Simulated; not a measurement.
# Nb_Si (+1) in a 126-atom cell of Si3N4 (P6_3/m), part 2 of 2

Aim: the structure, spin and electronic states of Nb_Si in Si3N4 (P6_3/m) with charge +1. The model is a cell of 126 host atoms with 1 Si taken out and 1 Nb put in.

Plane-wave PAW DFT, PBEsol; relaxation and single points of a defect supercell at fixed charge in a uniform background.

So far: The structure; Relaxation, PBEsol.

## 2. Relaxation, PBEsol (continued)

Level of this step: plane-wave PAW DFT, PBEsol; relaxation of all atoms of a defect supercell at fixed charge in a uniform background; PAW set soft_1.

The steps of the relaxation:

```tsv
step	energy less that of the first step (eV)	largest force component (eV/Å)
1	0.0000	12.1829
2	-6.0288	3.5669
3	-8.1290	0.7714
4	-8.1864	0.1322
5	-8.1928	0.0233
6	-8.1930	0.0123
```

The atoms that moved most (Å, from the sites as typed, ahead of the random displacement, the mean shift of all atoms taken out):

```tsv
atom	dx	dy	dz	length
N71	0.009	0.120	-0.170	0.208
N113	0.008	0.120	0.170	0.208
N62	0.128	-0.129	0.000	0.182
N83	-0.136	-0.034	0.000	0.140
Si47	-0.004	0.121	-0.041	0.128
Si89	-0.004	0.121	0.040	0.128
Nb44	0.079	0.093	0.000	0.122
Si52	0.039	-0.114	0.000	0.120
```

The largest force component ends at 0.0123 eV/Å, within the tolerance of 0.02 eV/Å. The energy fell by 8.19 eV, counted from the randomly displaced start.

Neighbours of Nb44 at the end:

```tsv
atom	distance (Å)
N71	1.900
N113	1.900
N62	1.913
N67	1.925
N83	2.845
Si2	2.971
Si86	2.972
Si56	3.016
```

## 3. Single point on the relaxed structure

Defect states can disperse in a cell of this size, so the energy is taken again at a 2×2×2 shifted mesh, on the relaxed structure. This run also reports how far each state near the gap is spread.

The sampling is now a 2×2×2 shifted mesh.

The input, qp1.point/input.yaml:

```yaml
crystal:
  checkpoint: "../qp1.relax.run"
  host: checkpoint
total_charge: 1
basis:
  ecutwfc: 420
  xc_grid: 2
hamiltonian:
  xc: pbesol
  pseudopotentials: { kind: paw, paw: { folder: soft_1 }, xc_functional: pbe }
kpoints:
  mp_grid: { grid: [2, 2, 2], shift: [0.5, 0.5, 0.5] }
scf:
  occupations: { method: fermi_dirac, width: 0.01 }
  max_iter: 100
output:
  forces: true
  eigenvalues: true
  charged_corrections:
    epsilon: [4.29, 4.29, 4.37]
    static_epsilon: [8.29, 8.29, 8.25]
    defect_position: [0.352834, 0.473222, 0.583333]
  eigenstates: { localisation: true }
  populations: true
checkpoint:
  read: "../qp1.relax.run"
  write: "../qp1.point.run"
  compress: false
  write_wavefunctions: false
  write_every: 100000
```

Started as:

```sh
$ dft run input.yaml --threads 4 --pin off --max-ram 15073MiB --backend cpu --events-out ev --progress --plain --runs-dir out
```

Numbers of over 12 decimals in the logs are rounded to 6 here.

What it wrote:

```text
[...]
crystal.checkpoint: the structure is that of <dir>, a `relax` run, at its step 6: its result, under pbesol at a charge of 1 e; 126 atoms read, 0 with a starting moment; crystal.structure_sha256 for this input is
[...]
Crystal: 126 atoms, lattice volume = 1318.628 Å³
Basis set: ecut = 420 eV, 25805 PW (Γ), exchange–correlation on 180×180×120 points (8 copies of the dense FFT grid, shifted against one another)
Bands: 418, of which v1, the nominal top of the filled ones, is band 292 counted from 1 (291 counted from 0)
Symmetry: 1 space group operations
[...]
k-points: 4 of 8 (time reversal used)
[...]
Stability of the state it starts from, as read at its close in the unpolarized treatment: not read negative (Ritz values of 1 − χ₀K, real part plus size of imaginary part, from 1.1 to 1.5, by its mixing steps under no symmetry)
[...]
iter 1 solved again at ethr=5.87e-8 eV; its pass at ethr=3.10e-3 eV (dr2=3.43e-4 eV) is discarded
[...]
SCF iter   4: F=-64845.772626 eV  HF=-64845.772626 eV  |F-HF|=2.11e-8  |Δ(HF+E_count)|=   3.95e-8  Δρ=1.29e-6  dr2=3.41e-8  ethr=1.71e-11  ⟨swp⟩=11.8  Hψ=6882  notcnv=0
SCF 1 converged in 4 iterations: F = -64845.772626 eV  dr2 = 3.41e-8
[...]
SCF converged after 4 iterations
Free energy (F): -64845.772626 eV
[...]
Internal energy: -64845.772626 eV  (E = F + TS)
E sigma→0 (E₀):  -64845.772626 eV
Fermi energy:    9.247979 eV
[...]
--- Forces (eV/Å), atoms counted from 1 ---
  atom   1  Si     0.00074254    -0.00110677     0.00010668
  atom   2  Si     0.00065664     0.00082217    -0.00362574
  [... 41 atoms left out ...]
  atom  44  Nb     0.00458677    -0.00955781     0.00498447
  [... 4 atoms left out ...]
  atom  49  Si     0.00139361     0.00035561     0.00327015
  [... 6 atoms left out ...]
  atom  56  Si    -0.00320722     0.00166466    -0.00081206
  [... 5 atoms left out ...]
  atom  62  N     -0.00247356     0.00472529    -0.00111839
  [... 4 atoms left out ...]
  atom  67  N     -0.00191934    -0.01297961    -0.00536785
  [... 3 atoms left out ...]
  atom  71  N     -0.00176071     0.00704651    -0.00917808
  [... 11 atoms left out ...]
  atom  83  N      0.00005934    -0.00002603     0.00162317
  [... 2 atoms left out ...]
  atom  86  Si     0.00032645     0.00108745     0.00390795
  [... 26 atoms left out ...]
  atom 113  N      0.00277562     0.00653686     0.00607569
  [... 13 atoms left out ...]
  max |Σ_I F_I| component: 5.00e-5 eV/Å
[...]
F Makov-Payne    = n/a  (the rows are of the electrons' constant alone; dft place-levels tells what screens the charge)
[...]
--- Band table (eV) ---
[...]
[... further k-points left out ...]
--- Löwdin populations: 126 sites ---
  site symbol       q [e]
     0     Si      2.6378
     1     Si      2.6574
  [... 41 atoms left out ...]
    43     Nb     11.7543
  [... 4 atoms left out ...]
    48     Si      2.6482
  [... 6 atoms left out ...]
    55     Si      2.6518
  [... 5 atoms left out ...]
    61      N      5.7817
  [... 4 atoms left out ...]
    66      N      5.7544
  [... 3 atoms left out ...]
    70      N      5.7615
  [... 11 atoms left out ...]
    82      N      5.8880
  [... 2 atoms left out ...]
    85     Si      2.6574
  [... 26 atoms left out ...]
   112      N      5.7616
  [... 13 atoms left out ...]
  spilling = 0.013746 (of n_electrons = 584.000000)
```

It took 3.4 min on 4 threads of Arm Neoverse V1, shared host; peak memory 9 GiB; 13 min of CPU time.

Under PBEsol at a 2×2×2 shifted mesh the largest force component on this structure is 0.01 eV/Å.

States next to the filling edge at the first k-point, on the run's own zero (eigenstates.tsv). The participation number counts the atoms that a state is spread over, of 126; bands count from 0.

```tsv
spin	band	energy (eV)	occupation	participation	largest share on	share
both	286	7.735	2.00	19.7	N22	0.10
both	287	7.800	2.00	58.7	N36	0.03
both	288	7.849	2.00	31.7	N23	0.07
both	289	7.959	2.00	28.0	N19	0.07
both	290	7.984	2.00	72.3	N21	0.02
both	291	8.051	2.00	44.0	N63	0.05
both	292	10.357	0.00	3.1	Nb44	0.55
both	293	10.908	0.00	3.5	Nb44	0.51
both	294	11.608	0.00	6.6	Nb44	0.35
both	295	12.087	0.00	5.8	Nb44	0.39
both	296	12.445	0.00	8.1	Nb44	0.32
```

Under PBEsol at the first k-point of a 2×2×2 shifted mesh, the highest filled state is spread over 44 of 126 atoms, and the lowest empty one, 2.31 eV above it, is spread over 3 of 126 atoms.

Valence electrons by atom (Löwdin), nearest atoms first, with the excess over far atoms of the same element, which can also hold differences between inequivalent host sites (the log counts sites from 0):

```tsv
atom	distance from the centre (Å)	electrons	excess
Nb44	0.12	11.754	-
N67	1.81	5.754	-0.147
N62	1.91	5.782	-0.120
N71	1.94	5.762	-0.140
N113	1.95	5.762	-0.140
N83	2.95	5.888	-0.013
Si2	2.96	2.657	0.019
Si86	2.97	2.657	0.019
```

## 4. What came out

| Property | Result |
| --- | --- |
| charge | +1 |
| total moment | none, the run has no spin polarisation |
| energy gained in the first finished relaxation of this state as set up | 8.19 eV, from the randomly displaced start |
| largest displacement from the ideal sites | 0.21 Å |
| neighbours of Nb44 | N 1.90, N 1.90, N 1.91, N 1.93, N 2.84, Si 2.97, Si 2.97, Si 3.02 Å |
| correction by place-levels, image charge and alignment (PBEsol) | 0.37 eV |
| move of Nb44 off its site | 0.12 Å |
| highest filled state at the first k-point | spread over 44 of 126 atoms |
| lowest empty state at the first k-point | 2.31 eV above it, spread over 3 of 126 atoms |

In words: At charge +1 the cell relaxes by 8.19 eV from its start (a figure that depends in part on that start) in its first finished relaxation; after the last one (PBEsol) atoms stand up to 0.21 Å from the ideal sites; at the first k-point the highest filled state is spread over 44 of 126 atoms and the lowest empty one lies 2.31 eV above it. place-levels (PBEsol) holds charge +1 at 0 μB, and puts (+1/0) at 1.99 eV above the valence top, with a gap of 4.19 eV. The energy fell by 8.193 eV from the randomly displaced start; against the sites as typed, N71 ends farthest off, by 0.21 Å, once the mean shift is taken out. Against a neutral run at the same places, place-levels reads the difference in charge as narrow (1.05 Å where it is widest against the cell, wide from 1.51 Å); the carrier so read can be that of either run. Keep in mind: the images are only 8.7 Å apart; PBEsol makes the gap too small and tends to spread out bound carriers.

[Logs are printed without paths, hosts, clocks, repeated set-up lines and the standing remarks that a program may print on its own settings, such as how far it seeks lower states.]

[Hosts, paths, dates, database ids (printed as entryN), source tags and the programs' standing remarks are cut or masked in the printed files.]

[A defect's name tells the site on which it was built; relaxed atoms can leave that site.]

[For some hosts the program warned that the k-mesh of the response run may be too coarse for force constants and the static dielectric constant; such warnings are not shown here.]
